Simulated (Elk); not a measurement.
## Optical response of CsI

Wanted: where CsI starts to absorb, how strongly, and its refractive index.

Method: DFT, PBE, all-electron APW+lo, Dirac cores, scalar-relativistic bands, independent-particle optical response without local fields, in Elk 11.2.3 (patched build).

### 1. The starting structure

The structure is cubic, space group Pm-3m (No. 221). Conventional cell: a = 4.567 Å, b = 4.567 Å, c = 4.567 Å, α = 90.00°, β = 90.00°, γ = 90.00°. Nearest to Cs lie 8 I at 3.95 Å. I has 8 Cs at 3.95 Å nearest. Farther neighbours and most contacts between anions are not listed.

### 2. Ground state

The self-consistent density comes first; it also tells whether there is a gap, which decides the occupations and the need for a Drude term.

This step: DFT, PBE, all-electron APW+lo, Dirac cores, scalar-relativistic bands, ground state (Elk 11.2.3 (patched build)).

File elk.in:

```
tasks
  0
  120

xctype
  20

nempty
  14

lorbcnd
  .true.

rgkmax
  7.0

swidth
  0.0018375

maxscl
  100

epsengy
  1e-05

sppath
  './'

avec
  8.629812293329 0.000000000000 0.000000000000
  0.000000000000 8.629812293329 0.000000000000
  0.000000000000 0.000000000000 8.629812293329

atoms
  2
  'Cs.in'
  1
  0.000000000000 0.000000000000 0.000000000000   0.000 0.000 0.000
  'I.in'
  1
  0.500000000000 0.500000000000 0.500000000000   0.000 0.000 0.000

ngridk
  8 8 8
```

Launch:

```bash
$ OMP_NUM_THREADS=4 elk
```

Numbers of over 12 decimals in the logs are rounded to 6 here.

The program printed:

```text
┌─────────────────────────┐
│ Elk code version 11.2.3 │
└─────────────────────────┘

All units are atomic (Hartree, Bohr, etc.)

┌─────────────────────────────────────────────────┐
│ Ground-state run starting from atomic densities │
└─────────────────────────────────────────────────┘

Lattice vectors :
   8.629812293       0.000000000       0.000000000
   0.000000000       8.629812293       0.000000000
   0.000000000       0.000000000       8.629812293

Reciprocal lattice vectors :
  0.7280790235       0.000000000       0.000000000
   0.000000000      0.7280790235       0.000000000
   0.000000000       0.000000000      0.7280790235

Unit cell volume      :    642.6937085
Brillouin zone volume :   0.3859540091

Muffin-tin inner radius fraction :   0.1000000000E-01

Nuclei treated as point charges

Species : 1 (Cs)
 parameters loaded from : Cs.in
 name : caesium
 nuclear charge    :   -55.00000000
 electronic charge :    55.00000000
 atomic mass :    242271.8146
 muffin-tin radius :    2.800000000
 number of radial points in muffin-tin :   1393
 inner part over the whole radius :   0.9975634425E-02
 number on inner part of muffin-tin    :    996
 approximate nuclear radius :   0.9115647269E-04
 number of mesh points to nuclear radius :    503
 atomic positions (lattice), magnetic fields (Cartesian) :
  1 :   0.00000000  0.00000000  0.00000000    0.00000000  0.00000000  0.00000000

Species : 2 (I)
 parameters loaded from : I.in
 name : iodine
 nuclear charge    :   -53.00000000
 electronic charge :    53.00000000
 atomic mass :    231332.6972
 muffin-tin radius :    2.600000000
 number of radial points in muffin-tin :   1193
 inner part over the whole radius :   0.9964907323E-02
 number on inner part of muffin-tin    :    851
 approximate nuclear radius :   0.9002358621E-04
 number of mesh points to nuclear radius :    431
 atomic positions (lattice), magnetic fields (Cartesian) :
  1 :   0.50000000  0.50000000  0.50000000    0.00000000  0.00000000  0.00000000

Total number of atoms per unit cell :    2
Total muffin-tin volume :    165.5744992
 ratio of muffin-tin to unit cell volume :   0.2576258286

Spin treatment :
 spin-unpolarised

Number of Bravais lattice symmetries :   48
Number of crystal symmetries         :   48
Crystal has inversion symmetry
Real symmetric eigensolver will be used

k-point grid :      8     8     8
k-point offset :    0.000000000       0.000000000       0.000000000
k-point set is reduced with full crystal symmetry group
Total number of k-points :       35

Muffin-tin radius times maximum |G+k| :    7.000000000
 using average radius
Maximum |G+k| for APW functions       :    2.592592593
Maximum (1/2)|G+k|²                   :    3.360768176
Maximum |G| for potential and density :    12.00000000
Constant for pseudocharge density :    8
 order of it for each species :   15  15
 order of it for pair densities of each species (exact exchange by exxq0 0: 15) :   10   9
Radial integration step length :    1

G-vector grid sizes :     35    35    35
Number of G-vectors :    18805

Maximum angular momentum used for
 APW functions            :    8
 outer part of muffin-tin :    6
 inner part of muffin-tin :    2

Total nuclear charge    :   -108.0000000
Total core charge       :    72.00000000
Total valence charge    :    36.00000000
Total excess charge     :    0.000000000
Total electronic charge :    108.0000000

Effective Wigner radius, rₛ :    1.124166298

Number of empty states         :     28
Total number of valence states :     47
Total number of core states    :     72

Conduction state local-orbitals added automatically
Third-order local-orbitals added for an l without core states : F
Total number of local-orbitals :    131

Exchange-correlation functional :     20     0     0
 Perdew-Burke-Ernzerhof, Phys. Rev. Lett. 77, 3865 (1996)
 gradient requirement :    1
 generalised gradient approximation (GGA)

Smearing type :    3
 Fermi-Dirac
Smearing width :   0.1837500000E-02
Effective electronic temperature (K) :    580.2366081

Mixing type :    3
 Broyden mixing, J. Phys. A: Math. Gen. 17, L317 (1984)

Kohn-Sham potential initialised from atomic data

┌──────────────────────────────┐
│ Self-consistent loop started │
└──────────────────────────────┘

┌─────────────────┐
│ Loop number : 1 │
└─────────────────┘

Energies :
 Fermi                       :    -0.16411262099938E-01
 sum of occupied eigenvalues :     -9132.6604167864
 electron kinetic            :      15840.849239948
 core electron kinetic       :      15413.445999420
 Coulomb                     :     -30376.450313977
 Coulomb potential           :     -24474.899983216
 nuclear-nuclear             :     -1229.9271106613
 electron-nuclear            :     -33834.390804693
 Hartree                     :      4687.8676013771
 Madelung                    :     -18139.000322369
 xc potential                :     -498.60967351811
 exchange                    :     -368.59612093037
 correlation                 :     -5.837286
 electron entropic           :    -0.43433038113081E-11
 total energy                :     -14910.034480845

Density of states at Fermi energy :   0.5442783184E-07
 (states/Hartree/unit cell)

Estimated indirect band gap :   0.1520632687
 from k-point 15 to k-point 1
Estimated direct band gap   :   0.1537397937
 at k-point 1

Charges :
 core                        :    72.00000000
 valence                     :    36.00000000
 interstitial                :    4.071590036
 muffin-tins (core leakage)
  species : 1 (Cs)
   atom 1                    :    52.91567512     (  0.1215441242E-04)
  species : 2 (I)
   atom 1                    :    51.01273484     (  0.2014711390E-03)
 total in muffin-tins        :    103.9284100
 total calculated charge     :    107.9997827
 total charge                :    108.0000000
 error                       :   0.2173409015E-03

┌─────────────────┐
│ Loop number : 2 │
└─────────────────┘

Energies :
 Fermi                       :    -0.15243200662078E-01
 sum of occupied eigenvalues :     -9132.5694855750
 electron kinetic            :      15840.232219213
 core electron kinetic       :      15412.996968955
 Coulomb                     :     -30376.450818896
 Coulomb potential           :     -24474.885564369
 nuclear-nuclear             :     -1229.9271106613
 electron-nuclear            :     -33834.405359910
 Hartree                     :      4687.8816516761
 Madelung                    :     -18139.008036711
 xc potential                :     -497.91614041965
 exchange                    :     -368.59649736736
 correlation                 :     -5.837304
 electron entropic           :    -0.43426091024596E-11
 total energy                :     -14910.652401124

Density of states at Fermi energy :   0.5442744722E-07
 (states/Hartree/unit cell)

Estimated indirect band gap :   0.1518850244
 from k-point 15 to k-point 1
Estimated direct band gap   :   0.1535857238
 at k-point 1

Charges :
 core                        :    72.00000000
 valence                     :    36.00000000
 interstitial                :    4.071178095
 muffin-tins (core leakage)
  species : 1 (Cs)
   atom 1                    :    52.91710908     (  0.1215023988E-04)
  species : 2 (I)
   atom 1                    :    51.01171283     (  0.2014884213E-03)
 total in muffin-tins        :    103.9288219
 total calculated charge     :    107.9997826
 total charge                :    108.0000000
 error                       :   0.2173732750E-03

RMS change in Kohn-Sham potential (target) :   0.1167458405     (  0.1000000000E-05)
Absolute change in total energy (target)   :   0.6179202795     (  0.1000000000E-04)

[... 13 loops left out ...]

┌──────────────────┐
│ Loop number : 16 │
└──────────────────┘

Energies :
 Fermi                       :     0.107757
 sum of occupied eigenvalues :     -9121.2427174582
 electron kinetic            :      15841.117640874
 core electron kinetic       :      15412.750003619
 Coulomb                     :     -30376.117589216
 Coulomb potential           :     -24473.469243315
 nuclear-nuclear             :     -1229.9271106613
 electron-nuclear            :     -33835.025096018
 Hartree                     :      4688.8346174632
 Madelung                    :     -18139.382967558
 xc potential                :     -488.89111501687
 exchange                    :     -368.62074788536
 correlation                 :     -5.838750
 electron entropic           :    -0.42990026588660E-11
 total energy                :     -14909.459445866

Density of states at Fermi energy :   0.5442747022E-07
 (states/Hartree/unit cell)

Estimated indirect band gap :   0.1432534032
 from k-point 15 to k-point 1
Estimated direct band gap   :   0.1463562067
 at k-point 1

Charges :
 core                        :    72.00000000
 valence                     :    36.00000000
 interstitial                :    4.017115944
 muffin-tins (core leakage)
  species : 1 (Cs)
   atom 1                    :    53.01517737     (  0.1202877768E-04)
  species : 2 (I)
   atom 1                    :    50.96770668     (  0.2008704322E-03)
 total in muffin-tins        :    103.9828841
 total calculated charge     :    107.9997822
 total charge                :    108.0000000
 error                       :   0.2178439651E-03

RMS change in Kohn-Sham potential (target) :   0.8375402484E-08 (  0.1000000000E-05)
Absolute change in total energy (target)   :   0.5765372407E-05 (  0.1000000000E-04)

Convergence targets achieved

┌──────────────────┐
│ Loop number : 17 │
└──────────────────┘

Energies :
 Fermi                       :     0.107757
 sum of occupied eigenvalues :     -9121.2427170496
 electron kinetic            :      15841.117641090
 core electron kinetic       :      15412.750003775
 Coulomb                     :     -30376.117589374
 Coulomb potential           :     -24473.469243449
 nuclear-nuclear             :     -1229.9271106613
 electron-nuclear            :     -33835.025096161
 Hartree                     :      4688.8346174488
 Madelung                    :     -18139.382967649
 xc potential                :     -488.89111469038
 exchange                    :     -368.62074788561
 correlation                 :     -5.838750
 electron entropic           :    -0.42990030670965E-11
 total energy                :     -14909.459445809

Density of states at Fermi energy :   0.5442746993E-07
 (states/Hartree/unit cell)

Estimated indirect band gap :   0.1432534012
 from k-point 15 to k-point 1
Estimated direct band gap   :   0.1463562048
 at k-point 1

Charges :
 core                        :    72.00000000
 valence                     :    36.00000000
 interstitial                :    4.017115950
 muffin-tins (core leakage)
  species : 1 (Cs)
   atom 1                    :    53.01517737     (  0.1202877698E-04)
  species : 2 (I)
   atom 1                    :    50.96770668     (  0.2008704336E-03)
 total in muffin-tins        :    103.9828840
 total calculated charge     :    107.9997822
 total charge                :    108.0000000
 error                       :   0.2178439680E-03

┌──────────────────────────────┐
│ Self-consistent loop stopped │
└──────────────────────────────┘

Warning : core states of species 2 leak from the muffin-tin :   0.2008704336E-03

Wrote STATE.OUT
```

Elapsed: 12 s, on 4 threads of Arm Neoverse V2, shared host; peak memory 0.12 GiB.

This step gave:

- total energy: -14909 Ha
- Fermi energy: 2.932 eV
- DOS at the Fermi level: 2.00e-9 states/eV/cell
- gap on the k-mesh: 3.898 eV
- direct gap on the mesh: 3.983 eV

There is a gap, 3.90 eV on this mesh (points off the mesh can give less), so no carriers' term is needed.

### 3. Independent particles

With the density converged, the vertical transitions are summed over the zone.

This step: DFT, PBE, all-electron APW+lo, Dirac cores, scalar-relativistic bands, independent-particle optical response without local fields (Elk 11.2.3 (patched build)).

elk.in: that of step 2 with these lines changed.

```diff
@@ -1,4 +1,6 @@
 tasks
-  0
-  120
+  121
+
+optcomp
+  1 1
 
@@ -17,9 +19,7 @@
 swidth
-  0.0018375
+  0.0036749
 
-maxscl
-  100
-
-epsengy
-  1e-05
+wplot
+  400 100 0
+  0.0 0.80849
```

Launch:

```bash
$ OMP_NUM_THREADS=4 elk
```

The program printed:

```text
┌─────────────────────────────────┐
│ Elk code version 11.2.3 started │
└─────────────────────────────────┘

Info(readinput): the functional depends on the density's gradient
 muffin-tin radial points multiplied by    2.00000
 (not where nrmtscf is given)

┌────────────────────┐
│ Current task : 121 │
└────────────────────┘

Info(dielectric):
 dielectric tensor written to EPSILON_ij.OUT
 optical conductivity written to SIGMA_ij.OUT
 for components
  i = 1, j = 1

┌──────────────────┐
│ Elk code stopped │
└──────────────────┘
```

Wall time 1.1 s (4 threads); peak memory 0.05 GiB.

Numbers from this step:

| Item | Value |
| --- | --- |
| electronic dielectric constant ε∞, mean over x, y and z (by symmetry where fewer were run) | 3.688 |
| main peak of Im epsilon, first axis | 5.953 eV |

The Im ε, E ∥ x has structure finer than the step of the table below, so its rows give means over 0.5 eV, whole bins alone (the curve runs from 0 to 20.0 eV). Peaks (eV: height): 5.94: 7.21, 6.49: 5.51, 7.43: 6.67, 13.37: 3.01.

Values under the direct gap are tails of Lorentzian lines. Im ε, E ∥ x against photon energy; means over each step:

```csv
photon energy (eV),"Im ε, E ∥ x"
0.5,0.00558
1.0,0.0117
1.5,0.0189
2.0,0.0282
2.5,0.0415
3.0,0.0634
3.5,0.112
4.0,0.359
4.5,1.21
5.0,2.77
5.5,5.57
6.0,5.96
6.5,5.16
7.0,4.25
7.5,5.37
8.0,2.65
8.5,1.60
9.0,1.43
9.5,1.30
10.0,1.42
10.5,1.85
11.0,1.74
11.5,1.97
12.0,2.55
12.5,2.51
13.0,2.52
13.5,2.61
14.0,2.24
14.5,2.35
15.0,1.91
15.5,1.41
16.0,0.687
16.5,0.832
17.0,1.14
17.5,0.851
18.0,0.724
18.5,0.434
19.0,0.380
19.5,0.310
```

Re ε, E ∥ x against photon energy:

photon energy (eV), Re ε, E ∥ x and a bar from the least value:
```
      0.0       3.69 #################
      0.5       3.70 #################
      1.0       3.74 #################
      1.5       3.82 #################
      2.0       3.94 ##################
      2.5       4.11 ##################
      3.0       4.36 ###################
      3.5       4.76 #####################
      4.0       5.43 #######################
      4.5       6.16 ##########################
      5.0       7.32 ##############################
      5.5       6.58 ###########################
      6.0       2.09 ###########
      6.5       1.87 ###########
      7.0       2.13 ###########
      7.5      -0.58 ##
      8.0      -1.06 
      8.5      -0.07 ####
      9.0       0.43 #####
      9.5       0.89 #######
     10.0       1.60 ##########
     10.5       1.26 ########
     11.0       1.33 #########
     11.5       1.77 ##########
     12.0       1.25 ########
     12.5       0.77 #######
     13.0       0.80 #######
     13.5      -0.08 ####
     14.0       0.21 #####
     14.5      -0.30 ###
     15.0      -0.45 ##
     15.5      -0.99 
     16.0      -0.36 ###
     16.5      -0.02 ####
     17.0       0.05 ####
     17.5      -0.28 ###
     18.0      -0.19 ###
     18.5      -0.18 ###
     19.0      -0.04 ####
     19.5       0.06 ####
     20.0       0.18 ####
```

The loss function −Im 1/ε at q → 0, E ∥ x has structure finer than the step of the table below, so its rows give means over 0.5 eV, whole bins alone (the curve runs from 0 to 20.0 eV). Peaks (eV: height): 8.58: 0.694, 16.12: 1.42, 19.47: 3.21.

Values under the direct gap are tails of Lorentzian lines. Table of loss function −Im 1/ε at q → 0, E ∥ x by energy loss; means over each step:

```csv
energy loss (eV),"loss function −Im 1/ε at q → 0, E ∥ x"
0.5,4.1e-4
1.0,8.3e-4
1.5,0.00129
2.0,0.00181
2.5,0.00245
3.0,0.00331
3.5,0.00484
4.0,0.0114
4.5,0.0303
5.0,0.0458
5.5,0.0805
6.0,0.139
6.5,0.169
7.0,0.201
7.5,0.176
8.0,0.350
8.5,0.611
9.0,0.612
9.5,0.478
10.0,0.339
10.5,0.347
11.0,0.353
11.5,0.296
12.0,0.296
12.5,0.358
13.0,0.358
13.5,0.386
14.0,0.443
14.5,0.416
15.0,0.486
15.5,0.486
16.0,1.09
16.5,1.20
17.0,0.862
17.5,1.04
18.0,1.21
18.5,1.93
19.0,2.59
19.5,3.04
```

Refractive index n and extinction k against photon energy:

```csv
photon energy (eV),n,k
0.0,1.92,0
0.5,1.92,0.00145
1.0,1.94,0.00300
1.5,1.95,0.00480
2.0,1.98,0.00706
2.5,2.03,0.0102
3.0,2.09,0.0150
3.5,2.18,0.0245
4.0,2.33,0.0795
4.5,2.49,0.230
5.0,2.75,0.470
5.5,2.74,0.949
6.0,2.16,1.61
6.5,1.96,1.40
7.0,1.84,1.11
7.5,1.69,1.86
8.0,0.998,1.44
8.5,0.859,0.896
9.0,0.970,0.714
9.5,1.10,0.556
10.0,1.37,0.532
10.5,1.33,0.721
11.0,1.34,0.686
11.5,1.49,0.667
12.0,1.45,0.918
12.5,1.28,0.932
13.0,1.27,0.899
13.5,1.12,1.15
14.0,1.09,0.986
14.5,1.04,1.17
15.0,0.866,1.10
15.5,0.627,1.18
16.0,0.422,0.733
16.5,0.621,0.634
17.0,0.791,0.757
17.5,0.551,0.766
18.0,0.544,0.698
18.5,0.364,0.561
19.0,0.397,0.450
19.5,0.426,0.354
20.0,0.536,0.333
```

The reflectivity at normal incidence, E ∥ x has structure finer than the step of the table below, so its rows give means over 1 eV, whole bins alone (the curve runs from 0 to 20.0 eV). Peaks (eV: height): 6.0: 31.4, 6.5: 27.1, 7.6: 38.8, 13.5: 23.6, 15.7: 45.7, 17.7: 28.9, 18.3: 37.3.

Table of reflectivity at normal incidence, E ∥ x by photon energy; means over each step:

photon energy (eV), reflectivity at normal incidence, E ∥ x (%) and a bar from the least value:
```
        1       10.2 ###
        2       10.9 ####
        3       12.5 ######
        4       16.3 ##########
        5       22.6 ##################
        6       27.2 ########################
        7       25.2 #####################
        8       31.4 #############################
        9       11.1 ####
       10        7.6 
       11        9.3 ##
       12       14.1 ########
       13       17.2 ############
       14       20.5 ################
       15       28.7 #########################
       16       32.5 ##############################
       17       19.9 ###############
       18       29.8 ###########################
       19       25.6 ######################
```

Optical constants at common wavelengths, from n + ik = √ε:

```csv
wavelength (nm),n,k,R (%),1/α
1550,1.93,0.002,10.1,52 µm
800,1.96,0.005,10.5,13 µm
532,2.01,0.009,11.3,4.7 µm
405,2.10,0.016,12.6,2.0 µm
365,2.16,0.022,13.5,1.3 µm
308,2.34,0.080,16.1,305 nm
248,2.75,0.469,22.9,42 nm
```

Below the direct gap, k and the depth come from the tails of the Lorentzian lines, not from transitions.

Rows near the edge hang on the gap, which this functional as a rule makes too small, and phonon-assisted absorption is left out.

### 4. What came out

```yaml
electronic_dielectric_constant_eps_infinity_mean_over_x_y_and_z_by_symmetry_where_fewer_were_run_independent_particles: 3.69
main_peak_of_im_epsilon_first_axis: 5.95 eV
```

What this shows: At this level (PBE, independent particles) CsI has ε∞ = 3.69 and n = 1.93 at 1550 nm, and Im ε peaks at 6.0 eV. On the mesh the gap is 3.90 eV and the least direct gap 3.98 eV, so on this mesh the band edges lie at different points. Distinct maxima of Im ε, read by a parabola through the highest points, lie at 5.65 eV (6.9), 5.95 eV (7.2), 6.48 eV (5.5) and 7.44 eV (6.7). Excitons and phonon-assisted transitions are missing, and so are local fields; PBE gaps are as a rule too small, which pulls the onset down and ε∞ up. Spin-orbit coupling is left out although heavy atoms are present. The sum runs over mesh points, so small or evenly spaced maxima can still be ripples of the mesh. The curves end at 20 eV, about where the summed bands run out.

[Machine, clock and banner lines and Python warnings are left out of the logs.]

[Logs are printed without paths, hosts, clocks, repeated set-up lines and the standing remarks that a program may print on its own settings, such as how far it seeks lower states.]

[Hosts, paths, dates, database ids (printed as entryN), source tags and the programs' standing remarks are cut or masked in the printed files.]
